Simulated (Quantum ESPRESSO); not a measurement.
# Bands by layer and vacuum level of bilayer T-PtS2, part 2 of 8

Aim: the bands that angle-resolved photoemission would see on bilayer T-PtS2, and the vacuum level. Spin–orbit coupling is left out of the bands unless a step names it.

Quantum ESPRESSO 7.5; DFT, PBE, plane waves, ultrasoft GBRV pseudopotentials, scalar-relativistic.

So far, gap on the k-mesh (eV): step 2 (the crystal that the slab is cut from: self-consistent run) 0.837.

### Step 3. The crystal that the slab is cut from: levels for the DOS

The levels for the density of states are solved on the fixed potential, without another SCF cycle.

The input, nscf.in:

```
&control
  calculation = 'nscf'
  prefix = 'pes'
  outdir = './tmp'
  pseudo_dir = './pp'
  verbosity = 'high'
/
&system
  ibrav = 0
  nat = 3
  ntyp = 2
  ecutwfc = 40.0
  ecutrho = 200.0
  occupations = 'smearing'
  nbnd = 26
  smearing = 'fd'
  degauss = 0.00147
/
&electrons
  conv_thr = 3e-09
  mixing_beta = 0.5
  electron_maxstep = 120
  diago_full_acc = .true.
/
ATOMIC_SPECIES
Pt 195.0840 pt_pbe_v1.4.uspp.F.UPF
S 32.0600 s_pbe_v1.4.uspp.F.UPF
CELL_PARAMETERS angstrom
 3.543200000 0.000000000 0.000000000
 -1.771600000 3.068501211 0.000000000
 0.000000000 0.000000000 5.038800000
ATOMIC_POSITIONS crystal
Pt 0.000000000 0.000000000 0.000000000
S 0.666666667 0.333333333 0.773000000
S 0.333333333 0.666666667 0.227000000
K_POINTS automatic
12 12 8 0 0 0
```

Run with:

```console
$ OMP_NUM_THREADS=1 mpirun -n 8 pw.x -nk 8 -in nscf.in > nscf.out
```

The program printed:

```text
[banner, memory and clock lines left out]
Program PWSCF v.7.5 starts

          URL

     Atomic positions and unit cell read from directory:
     ./tmp/pes.save/

     Message from routine setup:
     using ibrav=0 with symmetry is DISCOURAGED, use correct ibrav instead

     G-vector sticks info

     bravais-lattice index     =            0
     lattice parameter (alat)  =       6.6957  a.u.
     unit-cell volume          =     369.6968 (a.u.)^3
     number of atoms/cell      =            3
     number of atomic types    =            2
     number of electrons       =        28.00
     number of Kohn-Sham states=           26
     kinetic-energy cutoff     =      40.0000  Ry
     charge density cutoff     =     200.0000  Ry
     Exchange-correlation=  SLA  PW   PBX  PBC
                           (   1   4   3   4   0   0   0)

     celldm(1)=   6.695678  celldm(2)=   0.000000  celldm(3)=   0.000000
     celldm(4)=   0.000000  celldm(5)=   0.000000  celldm(6)=   0.000000

     crystal axes: (cart. coord. in units of alat)
               a(1) = (   1.000000   0.000000   0.000000 )
               a(2) = (  -0.500000   0.866025   0.000000 )
               a(3) = (   0.000000   0.000000   1.422104 )

     reciprocal axes: (cart. coord. in units 2 pi/alat)
               b(1) = (  1.000000  0.577350 -0.000000 )
               b(2) = (  0.000000  1.154701  0.000000 )
               b(3) = (  0.000000 -0.000000  0.703183 )

     PseudoPot. # 1 for Pt read from file:
     ./pp/pt_pbe_v1.4.uspp.F.UPF
     Pseudo is Ultrasoft + core correction, Zval = 16.0
     Generated by new atomic code, or converted to UPF format
     Using radial grid of  985 points,  6 beta functions with:
                l(1) =   0
                l(2) =   0
                l(3) =   1
                l(4) =   1
                l(5) =   2
                l(6) =   2
     Q(r) pseudized with  8 coefficients,  rinner =    1.300   1.300   1.300
                                                       1.300   1.300

     PseudoPot. # 2 for S  read from file:
     ./pp/s_pbe_v1.4.uspp.F.UPF
     Pseudo is Ultrasoft + core correction, Zval =  6.0
     Generated by new atomic code, or converted to UPF format
     Using radial grid of  907 points,  6 beta functions with:
                l(1) =   0
                l(2) =   0
                l(3) =   1
                l(4) =   1
                l(5) =   2
                l(6) =   2
     Q(r) pseudized with  8 coefficients,  rinner =    1.300   1.300   1.300
                                                       1.300   1.300

     atomic species   valence    mass     pseudopotential
     Pt               16.00   195.08400     Pt( 1.00)
     S                 6.00    32.06000     S ( 1.00)

     12 Sym. Ops., with inversion, found

                                    s                        frac. trans.

      isym =  1     identity

 cryst.   s( 1) = (     1          0          0      )
                  (     0          1          0      )
                  (     0          0          1      )

 cart.    s( 1) = (  1.0000000 -0.0000000  0.0000000 )
                  (  0.0000000  1.0000000  0.0000000 )
                  (  0.0000000  0.0000000  1.0000000 )

      isym =  2     180 deg rotation - cart. axis [1,0,0]

 cryst.   s( 2) = (     1          0          0      )
                  (    -1         -1          0      )
                  (     0          0         -1      )

 cart.    s( 2) = (  1.0000000 -0.0000000  0.0000000 )
                  (  0.0000000 -1.0000000  0.0000000 )
                  (  0.0000000  0.0000000 -1.0000000 )

      isym =  3     120 deg rotation - cryst. axis [0,0,1]

 cryst.   s( 3) = (     0          1          0      )
                  (    -1         -1          0      )
                  (     0          0          1      )

 cart.    s( 3) = ( -0.5000000 -0.8660254  0.0000000 )
                  (  0.8660254 -0.5000000  0.0000000 )
                  (  0.0000000  0.0000000  1.0000000 )

      isym =  4     120 deg rotation - cryst. axis [0,0,-1]

 cryst.   s( 4) = (    -1         -1          0      )
                  (     1          0          0      )
                  (     0          0          1      )

 cart.    s( 4) = ( -0.5000000  0.8660254  0.0000000 )
                  ( -0.8660254 -0.5000000  0.0000000 )
                  (  0.0000000  0.0000000  1.0000000 )

      isym =  5     180 deg rotation - cryst. axis [0,1,0]

 cryst.   s( 5) = (    -1         -1          0      )
[...]
cart.    s( 5) = ( -0.5000000 -0.8660254  0.0000000 )
[...]
isym =  6     180 deg rotation - cryst. axis [1,1,0]

 cryst.   s( 6) = (     0          1          0      )
[...]
cart.    s( 6) = ( -0.5000000  0.8660254  0.0000000 )
[...]
isym =  7     inversion

 cryst.   s( 7) = (    -1          0          0      )
[...]
cart.    s( 7) = ( -1.0000000  0.0000000  0.0000000 )
[...]
isym =  8     inv. 180 deg rotation - cart. axis [1,0,0]

 cryst.   s( 8) = (    -1          0          0      )
[...]
cart.    s( 8) = ( -1.0000000  0.0000000  0.0000000 )
[...]
isym =  9     inv. 120 deg rotation - cryst. axis [0,0,1]

 cryst.   s( 9) = (     0         -1          0      )
[...]
cart.    s( 9) = (  0.5000000  0.8660254  0.0000000 )
[...]
isym = 10     inv. 120 deg rotation - cryst. axis [0,0,-1]

 cryst.   s(10) = (     1          1          0      )
[...]
cart.    s(10) = (  0.5000000 -0.8660254  0.0000000 )
[...]
isym = 11     inv. 180 deg rotation - cryst. axis [0,1,0]

 cryst.   s(11) = (     1          1          0      )
                  (     0         -1          0      )
                  (     0          0          1      )

 cart.    s(11) = (  0.5000000  0.8660254  0.0000000 )
                  (  0.8660254 -0.5000000  0.0000000 )
                  (  0.0000000  0.0000000  1.0000000 )

      isym = 12     inv. 180 deg rotation - cryst. axis [1,1,0]

 cryst.   s(12) = (     0         -1          0      )
                  (    -1          0          0      )
                  (     0          0          1      )

 cart.    s(12) = (  0.5000000 -0.8660254  0.0000000 )
                  ( -0.8660254 -0.5000000  0.0000000 )
                  (  0.0000000  0.0000000  1.0000000 )

   Cartesian axes

     site n.     atom                  positions (alat units)
         1        Pt     tau(   1) = (   0.0000000   0.0000000   0.0000000  )
[...]
23.9302  24.7580

     occupation numbers
[...]
0.0000   0.0000

          k = 0.0000 0.0962 0.0879 (  1586 PWs)   bands (ev):

[...]
24.6408  25.0218

     occupation numbers
[...]
0.0000   0.0000

          k = 0.0000 0.0962 0.1758 (  1583 PWs)   bands (ev):

[...]
occupation numbers
[...]
k = 0.0000 0.0962 0.2637 (  1577 PWs)   bands (ev):

[...]
occupation numbers
[...]
k = 0.0000 0.0962-0.3516 (  1580 PWs)   bands (ev):

[...]
occupation numbers
[...]
k = 0.0000 0.1925 0.0000 (  1590 PWs)   bands (ev):

[...]
occupation numbers
[...]
k = 0.0000 0.1925 0.0879 (  1583 PWs)   bands (ev):

[...]
occupation numbers
[...]
k = 0.0000 0.1925 0.1758 (  1576 PWs)   bands (ev):

[...]
occupation numbers
[...]
k = 0.0000 0.1925 0.2637 (  1581 PWs)   bands (ev):

[...]
occupation numbers
[...]
k = 0.0000 0.1925-0.3516 (  1578 PWs)   bands (ev):

[...]
occupation numbers
[...]
k = 0.0000 0.2887 0.0000 (  1574 PWs)   bands (ev):

[...]
occupation numbers
[...]
k = 0.0000 0.2887 0.0879 (  1577 PWs)   bands (ev):

[...]
k = 0.0000 0.2887 0.1758 (  1582 PWs)   bands (ev):

[...]
k = 0.0000 0.2887 0.2637 (  1571 PWs)   bands (ev):

[...]
k = 0.0000 0.2887-0.3516 (  1570 PWs)   bands (ev):

[...]
k = 0.0000 0.3849-0.3516 (  1562 PWs)   bands (ev):

[...]
k = 0.0000 0.4811-0.3516 (  1574 PWs)   bands (ev):

[...]
k = 0.0000-0.5774 0.0000 (  1602 PWs)   bands (ev):

[...]
k = 0.0000-0.5774 0.0879 (  1592 PWs)   bands (ev):

[...]
k = 0.0000-0.5774 0.1758 (  1578 PWs)   bands (ev):

[...]
k = 0.0000-0.5774 0.2637 (  1576 PWs)   bands (ev):

[...]
k = 0.0000-0.5774-0.3516 (  1580 PWs)   bands (ev):

[...]
k = 0.0833 0.1443-0.3516 (  1586 PWs)   bands (ev):

[...]
k = 0.0833 0.2406-0.3516 (  1578 PWs)   bands (ev):

[...]
k = 0.0833 0.3368-0.3516 (  1574 PWs)   bands (ev):

[...]
k = 0.0833 0.4330-0.3516 (  1580 PWs)   bands (ev):

[...]
k = 0.0833 0.5292-0.3516 (  1580 PWs)   bands (ev):

[...]
k = 0.1667 0.2887-0.3516 (  1578 PWs)   bands (ev):

[...]
k = 0.1667 0.3849-0.3516 (  1576 PWs)   bands (ev):

[...]
k = 0.1667 0.4811-0.3516 (  1580 PWs)   bands (ev):

[...]
k = 0.1667 0.5774-0.3516 (  1582 PWs)   bands (ev):

[...]
k = 0.2500 0.4330-0.3516 (  1580 PWs)   bands (ev):

[...]
k = 0.2500 0.5292 0.0000 (  1572 PWs)   bands (ev):

[...]
k = 0.2500 0.5292 0.0879 (  1579 PWs)   bands (ev):

[...]
k = 0.2500 0.5292 0.1758 (  1581 PWs)   bands (ev):

[...]
k = 0.2500 0.5292 0.2637 (  1581 PWs)   bands (ev):

[...]
k = 0.3333 0.5774 0.0000 (  1587 PWs)   bands (ev):

[...]
k = 0.3333 0.5774 0.0879 (  1584 PWs)   bands (ev):

[...]
k = 0.3333 0.5774 0.1758 (  1572 PWs)   bands (ev):

[...]
k = 0.3333 0.5774 0.2637 (  1581 PWs)   bands (ev):

[...]
k = 0.0000 0.2887-0.1758 (  1582 PWs)   bands (ev):

[...]
k = 0.0000 0.2887-0.2637 (  1571 PWs)   bands (ev):

[...]
k = 0.0000 0.3849-0.0879 (  1585 PWs)   bands (ev):

[...]
k = 0.0000 0.3849-0.1758 (  1587 PWs)   bands (ev):

[...]
k = 0.0000 0.3849-0.2637 (  1573 PWs)   bands (ev):

[...]
k = 0.0000 0.4811-0.0879 (  1583 PWs)   bands (ev):

[...]
k = 0.0000 0.4811-0.1758 (  1578 PWs)   bands (ev):

[...]
k = 0.0000 0.4811-0.2637 (  1573 PWs)   bands (ev):

[...]
k =-0.0833 0.2406-0.0879 (  1581 PWs)   bands (ev):

[...]
k =-0.0833 0.2406-0.1758 (  1579 PWs)   bands (ev):

[...]
k =-0.0833 0.2406-0.2637 (  1579 PWs)   bands (ev):

[...]
k =-0.0833 0.3368-0.0879 (  1578 PWs)   bands (ev):

[...]
k =-0.0833 0.3368-0.1758 (  1581 PWs)   bands (ev):

[...]
k =-0.0833 0.3368-0.2637 (  1576 PWs)   bands (ev):

[...]
k =-0.0833 0.4330-0.0879 (  1582 PWs)   bands (ev):

[...]
k =-0.0833 0.4330-0.1758 (  1581 PWs)   bands (ev):

[...]
k =-0.0833 0.4330-0.2637 (  1572 PWs)   bands (ev):

[...]
k =-0.0833 0.5292-0.0879 (  1585 PWs)   bands (ev):

[...]
k =-0.0833 0.5292-0.1758 (  1582 PWs)   bands (ev):

[...]
k =-0.0833 0.5292-0.2637 (  1577 PWs)   bands (ev):

[...]
k =-0.1667 0.3849-0.0879 (  1580 PWs)   bands (ev):

[...]
k =-0.1667 0.3849-0.1758 (  1576 PWs)   bands (ev):

[...]
occupation numbers
[...]
k =-0.1667 0.3849-0.2637 (  1577 PWs)   bands (ev):

[...]
occupation numbers
[...]
k =-0.1667 0.4811-0.0879 (  1577 PWs)   bands (ev):

[...]
occupation numbers
[...]
k =-0.1667 0.4811-0.1758 (  1579 PWs)   bands (ev):

[...]
occupation numbers
[...]
k =-0.1667 0.4811-0.2637 (  1579 PWs)   bands (ev):

[...]
24.7737  26.2080

     occupation numbers
[...]
0.0000   0.0000

          k =-0.2500 0.5292-0.0879 (  1579 PWs)   bands (ev):

[...]
25.4471  26.2360

     occupation numbers
[...]
0.0000   0.0000

          k =-0.2500 0.5292-0.1758 (  1581 PWs)   bands (ev):

[...]
24.8287  25.8384

     occupation numbers
[...]
1.0000   1.0000   1.0000   1.0000   1.0000   1.0000   0.0000   0.0000
     0.0000   0.0000   0.0000   0.0000   0.0000   0.0000   0.0000   0.0000
     0.0000   0.0000

          k =-0.2500 0.5292-0.2637 (  1581 PWs)   bands (ev):

   -43.1458 -43.1391 -42.9490  -2.5910  -2.5316   3.7200   4.2574   4.8192
     6.0843   6.3337   7.2650   7.5050   8.8121   9.0552  12.5372  13.0387
    17.3534  18.2001  19.2762  19.5341  20.7007  21.4246  21.8629  23.0272
    24.6454  25.2698

     occupation numbers
     1.0000   1.0000   1.0000   1.0000   1.0000   1.0000   1.0000   1.0000
     1.0000   1.0000   1.0000   1.0000   1.0000   1.0000   0.0000   0.0000
     0.0000   0.0000   0.0000   0.0000   0.0000   0.0000   0.0000   0.0000
     0.0000   0.0000

     the Fermi energy is    11.1874 ev
     (compare with:    11.1874 eV, computed in scf)

     XML data file, pseudopotentials, collected wavefunctions

                                        0.00s GPU  (     937 calls)
```

Elapsed: 22 s, on 8 MPI ranks of Arm Neoverse N1, shared host.

(Part 2 of 8 ends here.)

[Logs are printed without paths, hosts, clocks, repeated set-up lines and the standing remarks that a program may print on its own settings, such as how far it seeks lower states.]

[Hosts, paths, dates, database ids (printed as entryN), source tags and the programs' standing remarks are cut or masked in the printed files.]

[Maps of the electrostatic potential energy from the unnamed code leave out the sawtooth potential of an applied field or a dipole correction, so their vacuum need not be flat; work functions include it.]
